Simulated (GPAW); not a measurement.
# Cl K ELNES/XANES of TiCl3 (P6_3/mcm) from DFT

What does one-electron theory with a core hole give for the Cl K edge of TiCl3 (P6_3/mcm)?

Method: X-ray absorption from dipole matrix elements to empty bands, plane-wave PAW LDA, in GPAW 26.7.0.

## Step 1: The starting structure

The structure is hexagonal, space group P6_3/mcm (No. 193). Conventional cell: a = 6.270 Å, b = 6.270 Å, c = 5.820 Å, α = 90.00°, β = 90.00°, γ = 120.00°. Nearest to Ti lie 6 Cl at 2.45 Å. Nearest to Cl lie 2 Ti at 2.45 Å. Farther neighbours and most contacts between anions are not listed.

Structure file:

```
Ti Cl
1.0
     6.27000    0.00000    0.00000
    -3.13500    5.42998    0.00000
     0.00000    0.00000    5.82000
Ti Cl
2 6
Direct
  0.00000 0.00000 0.50000
  0.00000 0.00000 0.00000
  0.00000 0.68500 0.75000
  0.68500 0.68500 0.25000
  0.68500 0.00000 0.75000
  0.00000 0.31500 0.25000
  0.31500 0.31500 0.75000
  0.31500 0.00000 0.25000
```

## Step 2: Ground state of the crystal

The ground state comes first: it tells whether the system has a gap, which decides how the excited electron is treated.

File scf.py:

```python
import numpy as np
from ase import Atoms
from ase.parallel import parprint, paropen
from gpaw import GPAW, PW, FermiDirac, Mixer, MixerDif, setup_paths
from gpaw.test import gen
setup_paths.insert(0, '.')
gen('Cl', name='nch1s', xcname='LDA', corehole=(1, 0, 0), write_xml=True)
from gpaw.mpi import world
world.barrier()

atoms = Atoms('Ti2Cl6',
    cell=[[6.27, 0, 0],
     [-3.135, 5.42997928, 0],
     [0, 0, 5.82]],
    scaled_positions=[[0, 0, 0.5],
     [0, 0, 0],
     [0, 0.685, 0.75],
     [0.685, 0.685, 0.25],
     [0.685, 0, 0.75],
     [0, 0.315, 0.25],
     [0.315, 0.315, 0.75],
     [0.315, 0, 0.25]],
    pbc=True)
atoms.calc = calc = GPAW(legacy_gpaw=True, mode=PW(430, force_complex_dtype=True), xc='LDA', setups={2: 'nch1s'},
    kpts={'size': (5, 5, 4), 'gamma': True}, occupations=FermiDirac(0.05),
    charge=0, mixer=Mixer(0.1, 5, 50), maxiter=150,
    convergence={'density': 0.0001, 'eigenstates': 1e-6}, txt='scf.txt')
energy = atoms.get_potential_energy() + calc.get_reference_energy()
ef = calc.get_fermi_level()
out = dict(energy=energy, fermi=ef, forces=atoms.get_forces().tolist())
parprint(f'all-electron energy {energy:.4f} eV, Fermi level {ef:.4f} eV')
ev = np.array([[calc.get_eigenvalues(k, s) for k in range(len(calc.get_ibz_k_points()))] for s in range(calc.get_number_of_spins())])
out['homo'], out['lumo'], out['counts'] = ev[ev < ef].max(), ev[ev > ef].min(), sorted(set((ev < ef).sum((0, 2)).tolist()))
out['filled'] = (ev[:, 0] < ef).sum(1).tolist()
import json
with paropen('out.json', 'w') as f:
    json.dump(out, f)
```

The run is started by

```console
$ OMP_NUM_THREADS=1 mpirun -n 4 gpaw python scf.py
```

Numbers of over 12 decimals in the logs are rounded to 6 here.

Log:

```text
Input parameters:
  convergence: {density: 0.0001,
                eigenstates: 1e-06}
  kpts: {gamma: True,
         size: (5, 5, 4)}
  maxiter: 150
  mixer: {backend: pulay,
          beta: 0.1,
          method: separate,
          nmaxold: 5,
          weight: 50}
  mode: {ecut: 430.0,
         force_complex_dtype: True,
         name: pw}
  occupations: {fixmagmom: False,
                name: fermi-dirac,
                width: 0.05}
  setups: {2: nch1s}

Initialize ...

[... PAW data sets ...]

Reference energy: -121462.675922  # eV

Spin-paired calculation

[... convergence settings ...]
Symmetries present (total): 1
  [... symmetry matrices ...]

100 k-points: 5 x 5 x 4 Monkhorst-Pack grid + [0.000000,0.000000,1/8]
51 k-points in the irreducible part of the Brillouin zone
       k-points in crystal coordinates                weights
   0:     0.00000000    0.00000000    0.00000000          1/100
   1:     0.00000000    0.00000000    0.25000000          2/100
   2:     0.00000000    0.00000000    0.50000000          1/100
   3:     0.00000000    0.20000000   -0.25000000          2/100
   4:     0.00000000    0.20000000    0.00000000          2/100
   5:     0.00000000    0.20000000    0.25000000          2/100
   6:     0.00000000    0.20000000    0.50000000          2/100
   7:     0.00000000    0.40000000   -0.25000000          2/100
   8:     0.00000000    0.40000000    0.00000000          2/100
   9:     0.00000000    0.40000000    0.25000000          2/100
          ...
  50:     0.40000000    0.40000000    0.50000000          2/100

Wave functions: Plane wave expansion
  Cutoff energy: 430.000 eV
  Number of coefficients (min, max): 3992, 4051
  Pulay-stress correction: 0.000000 eV/Ang^3 (de/decut=0.000000)
  Using FFTW library
  Wavefunction extrapolation:
    Improved wavefunction reuse through dual PAW basis

Occupation numbers: Fermi-Dirac:
  width: 0.0500  # eV

Eigensolver
   Davidson(niter=2)

Densities:
  Coarse grid: 30*30*28 grid
  Fine grid: 60*60*56 grid
  Total Charge: 0.000000

Density mixing:
  Method: separate
  Backend: pulay
  Linear mixing parameter: 0.1
  old densities: 5
  Width of damping distribution: 1.1
  Damping of long wavelength oscillations: 50

[... Hamiltonian set-up ...]
Number of atoms: 8
Number of atomic orbitals: 50
Number of bands in calculation: 44
Number of valence electrons: 66
Bands to converge: occupied

... initialized

Initializing position-dependent things.

Density initialized from atomic densities
Creating initial wave functions:
  44 bands from LCAO basis set

          Cl
                Cl
                       Cl
                    Cl
           ClTi

                  Cl
             Ti

Atomic positions and initial magnetic moments

Positions:
   0 Ti     0.000000    0.000000    2.910000    ( 0.0000,  0.0000,  0.0000)
   1 Ti     0.000000    0.000000    0.000000    ( 0.0000,  0.0000,  0.0000)
   2 Cl    -2.147475    3.719536    4.365000    ( 0.0000,  0.0000,  0.0000)
   3 Cl     2.147475    3.719536    1.455000    ( 0.0000,  0.0000,  0.0000)
   4 Cl     4.294950    0.000000    4.365000    ( 0.0000,  0.0000,  0.0000)
   5 Cl    -0.987525    1.710443    1.455000    ( 0.0000,  0.0000,  0.0000)
   6 Cl     0.987525    1.710443    4.365000    ( 0.0000,  0.0000,  0.0000)
   7 Cl     1.975050    0.000000    1.455000    ( 0.0000,  0.0000,  0.0000)

Unit cell:
           periodic     x           y           z      points  spacing
  1. axis:    yes    6.270000    0.000000    0.000000    30     0.1810
  2. axis:    yes   -3.135000    5.429979    0.000000    30     0.1810
  3. axis:    yes    0.000000    0.000000    5.820000    28     0.2079

  Lengths:   6.270000   6.270000   5.820000
  Angles:   90.000000  90.000000 120.000000

Effective grid spacing dv^(1/3) = 0.1989

iter:   1   -41.917189
iter:   2   -41.620268   -1.03  -1.30
iter:   3   -41.106588   -2.04  -1.36
iter:   4   -40.974353   -2.28  -1.56
iter:   5   -41.003541   -1.91  -1.75
iter:   6   -40.991226c  -3.38  -2.02
iter:   7   -40.953397   -2.38  -2.11
iter:   8   -40.951524   -4.21  -2.73
iter:   9   -40.951432c  -4.81  -3.06
iter:  10   -40.951383c  -5.27  -3.29
iter:  11   -40.951358c  -5.71  -3.62
iter:  12   -40.951322c  -5.47  -3.73
iter:  13   -40.951322c  -6.42c -3.77
iter:  14   -40.951323c  -6.82c -4.10c

Converged after 14 iterations.

Dipole moment: (0.000000, -0.000000, -0.000000) |e|*Ang

Energy contributions relative to reference atoms: (reference = -121462.675922)

Kinetic:        +18.590201
Potential:      -26.363098
External:        +0.000000
XC:             -33.191128
Entropy (-ST):   -0.081174
Local:           +0.053290
SIC:             +0.000000
--------------------------
Free energy:    -40.991910
Extrapolated:   -40.951323

Showing only first 2 kpts
 Kpt  Band  Eigenvalues  Occupancy
  0    31      0.47705    2.00000
  0    32      2.18597    2.00000
  0    33      3.53521    0.02175
  0    34      3.53527    0.02172

  1    31      0.46832    2.00000
  1    32      2.59396    2.00000
  1    33      3.48949    0.05339
  1    34      3.48957    0.05330

Fermi level: 3.30968

No gap
No difference between direct/indirect transitions

Forces in eV/Ang:
  0 Ti    0.00000   -0.00000    0.00000
  1 Ti    0.00000   -0.00000   -0.00000
  2 Cl   -0.49990    0.86581    0.00004
  3 Cl    0.49990    0.86581   -0.00004
  4 Cl    0.99975   -0.00000    0.00004
  5 Cl    0.49990   -0.86581   -0.00004
  6 Cl   -0.49990   -0.86581    0.00004
  7 Cl   -0.99975    0.00000   -0.00004
Scalar-relativistic atomic LDA calculation for Cl (Chlorine, Z=17)
Core hole in 1s state (1s occupation: 2.0)
450 radial gridpoints.
|------------------------------------------------|
|------------------------------------------------|
[... the atom generator's iteration count ...]

Energy contributions:
-------------------------
Kinetic:     +461.711596
XC:           -26.712365
Potential:   -895.068763
-------------------------
Total:       -460.069532

state      eigenvalue         ekin         rmax
-----------------------------------------------
1s^2.0 :  -100.742161   137.761138        0.060
2s^2.0 :    -9.249220    21.499282        0.363
2p^6.0 :    -7.042117    20.643037        0.301
3s^2.0 :    -0.760282     3.449200        1.278
3p^5.0 :    -0.319739     2.486826        1.424
-----------------------------------------------
(units: Bohr and Hartree)

Generating PAW setup
Kinetic energy of the core from tauc = 443.785911
Cutoffs:
rc(s)=1.500
rc(p)=1.500
rc(d)=1.500
rc(vbar)=1.350
rc(comp)=1.500
rc(nct)=1.500

Kinetic energy of the core states: 442.379064
Charge: 0.0
Core electrons: 10.0
Valence electrons: 7.0
Pseudo-core charge: 0.174518
Shape function alpha=4.444
Pseudo-electron charge 7.502891
state    eigenvalue         norm
--------------------------------
3s(2) :    -0.760282     1.143215
*s    :     0.239718
3p(5) :    -0.319739     1.008389
*p    :     0.680261
*d    :     0.000000
--------------------------------

Diagonalizing with gridspacing h=0.050

state   all-electron     PAW
-------------------------------
3s:      -0.760282    -0.760987
3p:      -0.319739    -0.320416
*d:                    0.046341
*f:                    0.076040
-------------------------------
all-electron energy -121503.6272 eV, Fermi level 3.3097 eV
```

Wall time 28 s (4 MPI ranks of Intel Xeon 6975P-C (Granite Rapids), shared host); peak memory 0.27 GiB; 1.8 min of CPU time.

The mesh shows no gap, so the system is treated as a metal and the core electron is put at the Fermi level (neutral cell).

## Step 3: Cell without a hole, the energy reference

The photon energy needs a difference of total energies, so the cell and mesh of the coming hole run are first run without a hole.

This run holds the same structure in another cell (a 6.270 → 5.820 Å, c 5.820 → 6.270 Å, α 90.0 → 60.0°, γ 120.0 → 90.0°).

Edit scf.py of step 2 so:

```diff
@@ -11,16 +11,16 @@
 atoms = Atoms('Ti2Cl6',
-    cell=[[6.27, 0, 0],
-     [-3.135, 5.42997928, 0],
-     [0, 0, 5.82]],
-    scaled_positions=[[0, 0, 0.5],
+    cell=[[0, 0, -5.82],
+     [3.135, -5.42997928, 0],
+     [-3.135, -5.42997928, 0]],
+    scaled_positions=[[0.5, 0, 0],
      [0, 0, 0],
-     [0, 0.685, 0.75],
-     [0.685, 0.685, 0.25],
-     [0.685, 0, 0.75],
-     [0, 0.315, 0.25],
-     [0.315, 0.315, 0.75],
-     [0.315, 0, 0.25]],
+     [0.25, 0.315, 0],
+     [0.75, 0, 0.315],
+     [0.25, 0.685, 0.315],
+     [0.75, 0.685, 0],
+     [0.25, 0, 0.685],
+     [0.75, 0.315, 0.685]],
     pbc=True)
 atoms.calc = calc = GPAW(legacy_gpaw=True, mode=PW(430, force_complex_dtype=True), xc='LDA', setups={2: 'nch1s'},
-    kpts={'size': (5, 5, 4), 'gamma': True}, occupations=FermiDirac(0.05),
+    kpts={'size': (4, 4, 4), 'gamma': True}, occupations=FermiDirac(0.1),
     charge=0, mixer=Mixer(0.1, 5, 50), maxiter=150,
```

Log:

```text
Input parameters:
  convergence: {density: 0.0001,
                eigenstates: 1e-06}
  kpts: {gamma: True,
         size: (4, 4, 4)}
  maxiter: 150
  mixer: {backend: pulay,
          beta: 0.1,
          method: separate,
          nmaxold: 5,
          weight: 50}
  mode: {ecut: 430.0,
         force_complex_dtype: True,
         name: pw}
  occupations: {fixmagmom: False,
                name: fermi-dirac,
[...]
3s(2) :    -0.760282     1.143215
*s    :     0.239718
3p(5) :    -0.319739     1.008389
*p    :     0.680261
*d    :     0.000000
--------------------------------

Diagonalizing with gridspacing h=0.050

state   all-electron     PAW
-------------------------------
3s:      -0.760282    -0.760987
3p:      -0.319739    -0.320416
*d:                    0.046341
*f:                    0.076040
-------------------------------
all-electron energy -121503.6633 eV, Fermi level 3.1897 eV
[key lines of the parts left out:]
Converged after 14 iterations.
Dipole moment: (0.000000, -0.000000, -0.000000) |e|*Ang
Free energy:    -41.080601
Fermi level: 3.18968
```

The job ended after 23 s (4 MPI ranks; peak memory 0.25 GiB; 90 s of CPU time).

Reference energy: -121503.663 eV with the cores included.

(Part 1 of 2 ends here.)

[Banner, clock and machine lines of the logs are left out without a mark of their own.]

[Logs are printed without paths, hosts, clocks, repeated set-up lines and the standing remarks that a program may print on its own settings, such as how far it seeks lower states.]

[Hosts, paths, dates, database ids (printed as entryN), source tags and the programs' standing remarks are cut or masked in the printed files.]

[Lists of maxima count a maximum above −3 eV only where it reaches 4 % of the highest in the window and stands out from its surroundings by 2 % of it (1.5 % where it reaches 55 %); shoulders and weaker maxima are passed over, and of the rest the first, up to two pre-edge ones and the few strongest are named.]
